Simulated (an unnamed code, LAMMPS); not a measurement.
**Charge trapping in a frame of Li+ BF4- in sulfolane from 300 K (132 atoms)**

Does an extra electron or hole in a frame of Li+ BF4- in sulfolane from 300 K (132 atoms) stay spread out, or do the atoms trap it?

Program: the unnamed code. Level of theory: Kohn-Sham DFT, revPBE+D4, PAW (set soft_2), plane waves. Results are calculated unless marked as measured.

### 1. Starting point

The cell holds 132 atoms: 16 O, 8 S, 32 C, 64 H, 2 B, 8 F and 2 Li. Its edges and angles: a = 11.292 Å, b = 11.292 Å, c = 11.292 Å, α = 90.0°, β = 90.0°, γ = 90.0°. 8 sulfolane, 2 Li+, 2 BF4- placed at random, at 1.32 g/cm³; overlaps pushed apart, then 10 ps at 550 K with stiff harmonic cages for PF6 and BF4 with UFF radii; Joung-Cheatham ions (J. Phys. Chem. B 112, 9020 (2008)); MMFF94 bonds, angles, torsions, charges and radii (Halgren, J. Comput. Chem. 17, 490 (1996)) in harmonic and 12-6 forms; charges of ions scaled by 0.8. Snapshot after 30 ps at 300 K and fixed volume.

What the set-up can't give: The network of contacts between molecules at the start is that of the classical potential that made the cell, and needn't be the one that DFT or experiment would give. The Brillouin zone is sampled at Γ only, in a cell whose shortest periodic width is 11 Å. The liquid is relaxed first, so the results are those of a frozen frame at zero temperature.

### 2. Single point at the start

The forces at the start show how far the geometry lies from a minimum of this functional.

The input, input.yaml:

```yaml
crystal:
  lattice:
    - [11.29175, 0.0, 0.0]
    - [0.0, 11.29175, 0.0]
    - [0.0, 0.0, 11.29175]
  atoms:
    - { symbol: O, position: [0.72286, 0.28981, 0.17978] }
    - { symbol: S, position: [0.6517, 0.29826, 0.28772] }
    - { symbol: O, position: [0.71008, 0.33375, 0.39719] }
    - { symbol: C, position: [0.56977, 0.16286, 0.3033] }
    - { symbol: C, position: [0.45033, 0.19184, 0.25099] }
    - { symbol: C, position: [0.42275, 0.3151, 0.29613] }
    - { symbol: C, position: [0.52775, 0.38555, 0.25772] }
    - { symbol: H, position: [0.54043, 0.13954, 0.39512] }
    - { symbol: H, position: [0.6187, 0.09379, 0.25941] }
    - { symbol: H, position: [0.45541, 0.18798, 0.15671] }
    - { symbol: H, position: [0.38145, 0.12968, 0.27356] }
    - { symbol: H, position: [0.41476, 0.31153, 0.39178] }
    - { symbol: H, position: [0.34057, 0.3572, 0.26297] }
    - { symbol: H, position: [0.53691, 0.47044, 0.30222] }
    - { symbol: H, position: [0.52189, 0.38919, 0.15616] }
    - { symbol: O, position: [0.5269, 0.90897, 0.16918] }
    - { symbol: S, position: [0.40223, 0.87764, 0.15543] }
    - { symbol: O, position: [0.31849, 0.87858, 0.2526] }
    - { symbol: C, position: [0.39105, 0.74426, 0.07189] }
    - { symbol: C, position: [0.39968, 0.78959, 0.94247] }
    - { symbol: C, position: [0.31066, 0.88683, 0.94219] }
    - { symbol: C, position: [0.35308, 0.96517, 0.03603] }
    - { symbol: H, position: [0.30934, 0.70834, 0.08889] }
    - { symbol: H, position: [0.46301, 0.68906, 0.09443] }
    - { symbol: H, position: [0.48845, 0.81653, 0.92909] }
    - { symbol: H, position: [0.36195, 0.72524, 0.88529] }
    - { symbol: H, position: [0.22462, 0.84959, 0.95068] }
    - { symbol: H, position: [0.31872, 0.93516, 0.85825] }
    - { symbol: H, position: [0.28783, 0.03499, 0.05393] }
    - { symbol: H, position: [0.42913, 0.01787, 0.01059] }
    - { symbol: O, position: [0.82277, 0.98487, 0.472] }
    - { symbol: S, position: [0.71291, 0.95061, 0.52302] }
    [... 94 atom lines left out ...]
    - { symbol: F, position: [0.36532, 0.62174, 0.34386] }
    - { symbol: F, position: [0.32217, 0.49694, 0.49121] }
    - { symbol: F, position: [0.20744, 0.66109, 0.43012] }
    - { symbol: F, position: [0.37632, 0.68462, 0.54344] }
    - { symbol: Li, position: [0.17494, 0.77924, 0.28588] }
    - { symbol: Li, position: [0.84209, 0.39236, 0.05154] }
kpoints:
  mp_grid: { grid: [1, 1, 1] }
hamiltonian:
  xc: revpbe
  dispersion: d4
scf:
  occupations: { method: gaussian, width: 0.025 }
output:
  forces: true
```

Run with:

```
$ dft run input.yaml --threads 4 --pin off --max-ram 8192MiB --backend cpu --events-out ev --progress --plain --runs-dir out
```

Numbers of over 12 decimals in the logs are rounded to 6 here.

Log:

```text
[...]
Pseudopotentials: kind: paw
Pseudopotential: O, paw, valence charge 6, recommended cutoff 420 eV (normal), O.paw
Pseudopotential: S, paw, valence charge 6, recommended cutoff 420 eV (normal), S.paw
Pseudopotential: C, paw, valence charge 4, recommended cutoff 420 eV (normal), C.paw
Pseudopotential: H, paw, valence charge 1, recommended cutoff 420 eV (normal), H.paw
Pseudopotential: B, paw, valence charge 3, recommended cutoff 420 eV (normal), B.paw
Pseudopotential: F, paw, valence charge 7, recommended cutoff 420 eV (normal), F.paw
Pseudopotential: Li, paw, valence charge 3, recommended cutoff 420 eV (normal), Li.paw
[...]
Crystal: 132 atoms, lattice volume = 1439.739 Å³
Basis set: ecut = 420 eV, 28257 PW (Γ), exchange–correlation on 160×160×160 points (8 copies of the dense FFT grid, shifted against one another)
Bands: 334, of which v1, the nominal top of the filled ones, is band 202 counted from 1 (201 counted from 0)
Symmetry: 1 space group operations
Space group: P1 (ITA 1), of the structure as read, at distance tolerance 1.1e-4 Å
k-points: 1
[...]
Initial density: superposition of atomic densities (neutral atoms: chi_scale 0, normalization atom), corrected by the library's trained network
Initial wavefunctions: pseudopotential atomic-orbital guess
[...]
SCF iter   1: F=—  HF=-32647.207366 eV  |F-HF|=—  |Δ(HF+E_count)|=         —  Δρ=7.86e-3  dr2=1.04e0  ethr=1.77e-3  ⟨swp⟩=7.0  Hψ=1619  notcnv=0  defer=49
preconditioner: auto → Resta (q_TF=auto, 2.208 Å⁻¹)  ε∞=2.4  [insulator: Δε(μ)=6.147 eV  Ē_g=16.304 eV  σ=0.025 eV  W_gap=1.00  n_scr=250 (ndim 8)  ℏωp=19.5 eV  f_vac=0.250  D(μ)=0.00/eV (n_scr^D=0)  ε∞_Penn≈2.4]
SCF iter   2: F=—  HF=-32646.984346 eV  |F-HF|=—  |Δ(HF+E_count)|=   2.23e-1  Δρ=4.23e-3  dr2=1.82e-1  ethr=2.56e-4  ⟨swp⟩=3.0  Hψ=587  notcnv=0  defer=123
SCF iter   3: F=—  HF=-32646.979597 eV  |F-HF|=—  |Δ(HF+E_count)|=   4.75e-3  Δρ=1.67e-3  dr2=4.78e-2  ethr=4.50e-5  ⟨swp⟩=2.0  Hψ=418  notcnv=0  defer=23
automatic band count: iteration 3 solves 234 bands in place of 334: the levels show a gap, and the empty bands left out lie too high to hold charge; the band table lists the bands solved (type scf.n_extra_bands for more)
SCF iter   4: F=—  HF=-32646.981672 eV  |F-HF|=—  |Δ(HF+E_count)|=   2.07e-3  Δρ=7.89e-4  dr2=9.44e-3  ethr=1.18e-5  ⟨swp⟩=4.0  Hψ=325  notcnv=0  defer=23
SCF iter   5: F=—  HF=-32646.980821 eV  |F-HF|=—  |Δ(HF+E_count)|=   8.51e-4  Δρ=2.33e-4  dr2=9.68e-4  ethr=2.34e-6  ⟨swp⟩=2.0  Hψ=406  notcnv=0  defer=23
[...]
SCF iter   9: F=—  HF=-32646.979231 eV  |F-HF|=—  |Δ(HF+E_count)|=   2.40e-7  Δρ=7.03e-6  dr2=7.65e-7  ethr=9.16e-10  ⟨swp⟩=2.0  Hψ=415  notcnv=0  defer=23
SCF iter  10: F=-32646.979231 eV  HF=-32646.979231 eV  |F-HF|=2.13e-8  |Δ(HF+E_count)|=   6.90e-8  Δρ=2.60e-6  dr2=8.74e-8  ethr=2.48e-11  ⟨swp⟩=3.0  Hψ=968  notcnv=0
SCF 1 converged in 10 iterations: F = -32646.979231 eV  dr2 = 8.74e-8
[...]
SCF converged after 10 iterations
Free energy (F): -32646.979231 eV
Harris-Foulkes:  -32646.979231 eV  (|F-HF|=2.13e-8)
Internal energy: -32646.979231 eV  (E = F + TS)
E sigma→0 (E₀):  -32646.979231 eV
Fermi energy:    2.180706 eV
--- Per-component energies (eV) ---
[...]
Σ components = -32646.979231   (vs F -32646.979231, Δ=0.00e0)
--- Forces (eV/Å), atoms counted from 1 ---
  atom   1  O      0.72443547    -0.10761756    -0.44661068
  atom   2  S      0.29833249    -0.55619531     0.45122654
  atom   3  O      0.23832353    -0.00811029    -0.14479867
  atom   4  C     -0.93587800    -0.54959269     1.21280685
[...]
atom 132  Li    -0.17290578     0.02974965    -0.05035979
  max |Σ_I F_I| component: 7.76e-5 eV/Å
```

The job ended after 11 s (4 threads of Arm Neoverse V2, shared host; peak memory 1.8 GiB; 44 s of CPU time).

Reading the cycles: dr2 is the Hartree energy of the density residual (eV), the measure of convergence; HF is the Harris–Foulkes estimate of the energy, which meets the free energy F at convergence.

The r.m.s. force at the start is 0.94 eV/Å.

### 3. Relaxation

The atoms are relaxed in the fixed cell, aiming at the force tolerance of the input.

The input, input.yaml:

```yaml
crystal:
  lattice:
    - [11.29175, 0.0, 0.0]
    - [0.0, 11.29175, 0.0]
    - [0.0, 0.0, 11.29175]
  atoms:
    [... the 132 atom lines of step 2 ...]
kpoints:
  mp_grid: { grid: [1, 1, 1] }
hamiltonian:
  xc: revpbe
  dispersion: d4
scf:
  occupations: { method: gaussian, width: 0.025 }
output:
  forces: true
relax:
  f_tol: 0.06
  max_steps: 150
```

Log:

```text
[...]
Crystal: 132 atoms, lattice volume = 1439.739 Å³
Basis set: ecut = 420 eV, 28257 PW (Γ), exchange–correlation on 160×160×160 points (8 copies of the dense FFT grid, shifted against one another)
Bands: 334, of which v1, the nominal top of the filled ones, is band 202 counted from 1 (201 counted from 0)
Symmetry: 1 space group operations
[...]
k-points: 1
[...]
SCF iter   1: F=—  HF=-32647.207367 eV  |F-HF|=—  |Δ(HF+E_count)|=         —  Δρ=7.86e-3  dr2=1.04e0  ethr=1.77e-3  ⟨swp⟩=7.0  Hψ=1619  notcnv=0  defer=49
[...]
SCF iter   6: F=—  HF=-32646.979315 eV  |F-HF|=—  |Δ(HF+E_count)|=   1.40e-4  Δρ=1.52e-4  dr2=3.22e-4  ethr=2.43e-7  ⟨swp⟩=2.0  Hψ=412  notcnv=0  defer=123
SCF iter   7: F=-32646.979225 eV  HF=-32646.979234 eV  |F-HF|=8.18e-6  |Δ(HF+E_count)|=   8.11e-5  Δρ=3.16e-5  dr2=1.40e-5  ethr=2.23e-8  ⟨swp⟩=3.0  Hψ=1068  notcnv=0
SCF 1 converged in 7 iterations: F = -32646.979225 eV  dr2 = 1.40e-5
[...]
relax step   1: F+E_penalty+E_count = -32646.97922547 eV  Δ(F+E_penalty+E_count) = +0.000e0 eV  max|allowed force component| = 3.740e0 eV/Å  Δτ_max = 0.0000 Å  (7 SCF iters, dr2 threshold 9.00e-5 eV, accepted)
[...]
relax step   2: F+E_penalty+E_count = -32651.66575579 eV  Δ(F+E_penalty+E_count) = -4.687e0 eV  max|allowed force component| = 2.168e0 eV/Å  Δτ_max = 0.1975 Å  (7 SCF iters, dr2 threshold 1.00e-4 eV, accepted)
[...]
relax step   3: F+E_penalty+E_count = -32652.97687850 eV  Δ(F+E_penalty+E_count) = -1.311e0 eV  max|allowed force component| = 6.959e-1 eV/Å  Δτ_max = 0.1919 Å  (6 SCF iters, dr2 threshold 1.00e-4 eV, accepted)
relax step   4: F+E_penalty+E_count = -32653.34530542 eV  Δ(F+E_penalty+E_count) = -3.684e-1 eV  max|allowed force component| = 3.278e-1 eV/Å  Δτ_max = 0.1944 Å  (7 SCF iters, dr2 threshold 4.99e-5 eV, accepted)
relax step   5: F+E_penalty+E_count = -32653.52800974 eV  Δ(F+E_penalty+E_count) = -1.827e-1 eV  max|allowed force component| = 2.918e-1 eV/Å  Δτ_max = 0.1950 Å  (8 SCF iters, dr2 threshold 1.11e-5 eV, accepted)
relax step   6: F+E_penalty+E_count = -32653.62803970 eV  Δ(F+E_penalty+E_count) = -1.000e-1 eV  max|allowed force component| = 2.934e-1 eV/Å  Δτ_max = 0.1880 Å  (8 SCF iters, dr2 threshold 1.89e-5 eV, accepted)
relax step   7: F+E_penalty+E_count = -32653.68897514 eV  Δ(F+E_penalty+E_count) = -6.094e-2 eV  max|allowed force component| = 3.162e-1 eV/Å  Δτ_max = 0.1807 Å  (7 SCF iters, dr2 threshold 6.83e-5 eV, accepted)
relax step   8: F+E_penalty+E_count = -32653.73002747 eV  Δ(F+E_penalty+E_count) = -4.105e-2 eV  max|allowed force component| = 2.557e-1 eV/Å  Δτ_max = 0.1417 Å  (6 SCF iters, dr2 threshold 1.00e-4 eV, accepted)
relax step   9: F+E_penalty+E_count = -32653.76197403 eV  Δ(F+E_penalty+E_count) = -3.195e-2 eV  max|allowed force component| = 2.375e-1 eV/Å  Δτ_max = 0.1352 Å  (6 SCF iters, dr2 threshold 4.27e-5 eV, accepted)
relax step  10: F+E_penalty+E_count = -32653.78688945 eV  Δ(F+E_penalty+E_count) = -2.492e-2 eV  max|allowed force component| = 2.550e-1 eV/Å  Δτ_max = 0.1321 Å  (6 SCF iters, dr2 threshold 3.69e-5 eV, accepted)
relax step  11: F+E_penalty+E_count = -32653.80836456 eV  Δ(F+E_penalty+E_count) = -2.148e-2 eV  max|allowed force component| = 2.660e-1 eV/Å  Δτ_max = 0.1402 Å  (6 SCF iters, dr2 threshold 5.61e-5 eV, accepted)
relax step  12: F+E_penalty+E_count = -32653.82553593 eV  Δ(F+E_penalty+E_count) = -1.717e-2 eV  max|allowed force component| = 3.827e-1 eV/Å  Δτ_max = 0.1291 Å  (6 SCF iters, dr2 threshold 7.08e-5 eV, accepted)
relax step  13: F+E_penalty+E_count = -32653.84071540 eV  Δ(F+E_penalty+E_count) = -1.518e-2 eV  max|allowed force component| = 4.072e-1 eV/Å  Δτ_max = 0.1058 Å  (5 SCF iters, dr2 threshold 1.00e-4 eV, accepted)
relax step  14: F+E_penalty+E_count = -32653.85878801 eV  Δ(F+E_penalty+E_count) = -1.807e-2 eV  max|allowed force component| = 4.188e-1 eV/Å  Δτ_max = 0.1334 Å  (6 SCF iters, dr2 threshold 1.00e-4 eV, accepted)
relax step  15: F+E_penalty+E_count = -32653.87055008 eV  Δ(F+E_penalty+E_count) = -1.176e-2 eV  max|allowed force component| = 6.023e-1 eV/Å  Δτ_max = 0.1611 Å  (6 SCF iters, dr2 threshold 1.00e-4 eV, accepted)
relax step  16: F+E_penalty+E_count = -32653.88498358 eV  Δ(F+E_penalty+E_count) = -1.443e-2 eV  max|allowed force component| = 3.611e-1 eV/Å  Δτ_max = 0.0615 Å  (5 SCF iters, dr2 threshold 1.00e-4 eV, accepted)
relax step  17: F+E_penalty+E_count = -32653.88665506 eV  Δ(F+E_penalty+E_count) = -1.671e-3 eV  max|allowed force component| = 3.318e-1 eV/Å  Δτ_max = 0.2000 Å  (6 SCF iters, dr2 threshold 4.69e-5 eV, accepted)
relax step  18: F+E_penalty+E_count = -32653.90916849 eV  Δ(F+E_penalty+E_count) = -2.251e-2 eV  max|allowed force component| = 7.149e-2 eV/Å  Δτ_max = 0.0539 Å  (6 SCF iters, dr2 threshold 3.96e-5 eV, accepted)
relax step  19: F+E_penalty+E_count = -32653.91437242 eV  Δ(F+E_penalty+E_count) = -5.204e-3 eV  max|allowed force component| = 1.063e-1 eV/Å  Δτ_max = 0.0576 Å  (9 SCF iters, accepted)
relax step  20: F+E_penalty+E_count = -32653.91921365 eV  Δ(F+E_penalty+E_count) = -4.841e-3 eV  max|allowed force component| = 7.998e-2 eV/Å  Δτ_max = 0.0854 Å  (9 SCF iters, accepted)
relax step  21: F+E_penalty+E_count = -32653.92370285 eV  Δ(F+E_penalty+E_count) = -4.489e-3 eV  max|allowed force component| = 1.109e-1 eV/Å  Δτ_max = 0.1003 Å  (7 SCF iters, dr2 threshold 3.62e-6 eV, accepted)
relax step  22: F+E_penalty+E_count = -32653.92815860 eV  Δ(F+E_penalty+E_count) = -4.456e-3 eV  max|allowed force component| = 2.167e-1 eV/Å  Δτ_max = 0.1532 Å  (7 SCF iters, dr2 threshold 6.95e-6 eV, accepted)
relax step  23: F+E_penalty+E_count = -32653.93273224 eV  Δ(F+E_penalty+E_count) = -4.574e-3 eV  max|allowed force component| = 2.562e-1 eV/Å  Δτ_max = 0.1044 Å  (6 SCF iters, dr2 threshold 4.69e-5 eV, accepted)
relax step  24: F+E_penalty+E_count = -32653.93891408 eV  Δ(F+E_penalty+E_count) = -6.182e-3 eV  max|allowed force component| = 3.507e-1 eV/Å  Δτ_max = 0.1952 Å  (6 SCF iters, dr2 threshold 6.56e-5 eV, accepted)
relax step  25: F+E_penalty+E_count = -32653.94433521 eV  Δ(F+E_penalty+E_count) = -5.421e-3 eV  max|allowed force component| = 3.917e-1 eV/Å  Δτ_max = 0.1185 Å  (6 SCF iters, dr2 threshold 1.00e-4 eV, accepted)
relax step  26: F+E_penalty+E_count = -32653.95192498 eV  Δ(F+E_penalty+E_count) = -7.590e-3 eV  max|allowed force component| = 3.458e-1 eV/Å  Δτ_max = 0.0935 Å  (5 SCF iters, dr2 threshold 1.00e-4 eV, accepted)
relax step  27: F+E_penalty+E_count = -32653.95974156 eV  Δ(F+E_penalty+E_count) = -7.817e-3 eV  max|allowed force component| = 2.134e-1 eV/Å  Δτ_max = 0.1007 Å  (5 SCF iters, dr2 threshold 9.32e-5 eV, accepted)
relax step  28: F+E_penalty+E_count = -32653.96429189 eV  Δ(F+E_penalty+E_count) = -4.550e-3 eV  max|allowed force component| = 7.806e-2 eV/Å  Δτ_max = 0.1006 Å  (6 SCF iters, dr2 threshold 1.73e-5 eV, accepted)
[...]
relax step  29: F+E_penalty+E_count = -32653.96610392 eV  Δ(F+E_penalty+E_count) = -1.812e-3 eV  max|allowed force component| = 3.469e-2 eV/Å  Δτ_max = 0.0836 Å  (9 SCF iters, accepted)
SCF converged after 9 iterations
Free energy (F): -32653.966104 eV
[...]
Internal energy: -32653.966104 eV  (E = F + TS)
E sigma→0 (E₀):  -32653.966104 eV
Fermi energy:    2.220058 eV
[...]
Σ components = -32653.966104   (vs F -32653.966104, Δ=0.00e0)
--- Forces (eV/Å), atoms counted from 1 ---
  atom   1  O      0.00329635    -0.00358756     0.00461423
  atom   2  S     -0.00266397     0.00681130     0.00075080
  atom   3  O      0.00293330    -0.00070999    -0.00746151
  atom   4  C     -0.00786625    -0.00398550    -0.00045200
[...]
atom 132  Li     0.00578106     0.00675192     0.00388239
  max |Σ_I F_I| component: 1.22e-4 eV/Å
--- Relaxed structure (29 steps of the walk, 29 accepted, 0 SCFs on fresh bases) ---
  F+E_penalty+E_count = -32653.96610392 eV   max|allowed force component| = 3.469e-2 eV/Å
  atoms:
    - { symbol: O, position: [0.751147, 0.294790, 0.163616] }
    - { symbol: S, position: [0.669382, 0.326848, 0.261051] }
    - { symbol: O, position: [0.722698, 0.377729, 0.367584] }
    - { symbol: C, position: [0.578970, 0.199049, 0.294673] }
[...]
- { symbol: Li, position: [0.849686, 0.381992, 0.053896] }
```

Run time: 4.7 min. Hardware: 4 threads; peak memory 1.8 GiB.

The relaxation converged after 29 steps, 6.99 eV below its start, with a largest force component of 0.035 eV/Å.

(Part 1 of 5 ends here.)

[Logs are printed without paths, hosts, clocks, repeated set-up lines and the standing remarks that a program may print on its own settings, such as how far it seeks lower states.]

[Hosts, paths, dates, database ids (printed as entryN), source tags and the programs' standing remarks are cut or masked in the printed files.]

[The MMFF94 radii named for the starting cell were scaled by 0.96; in molecules described by MMFF94, hydrogen bound to N, O or S took a small fixed 12-6 site in their place.]
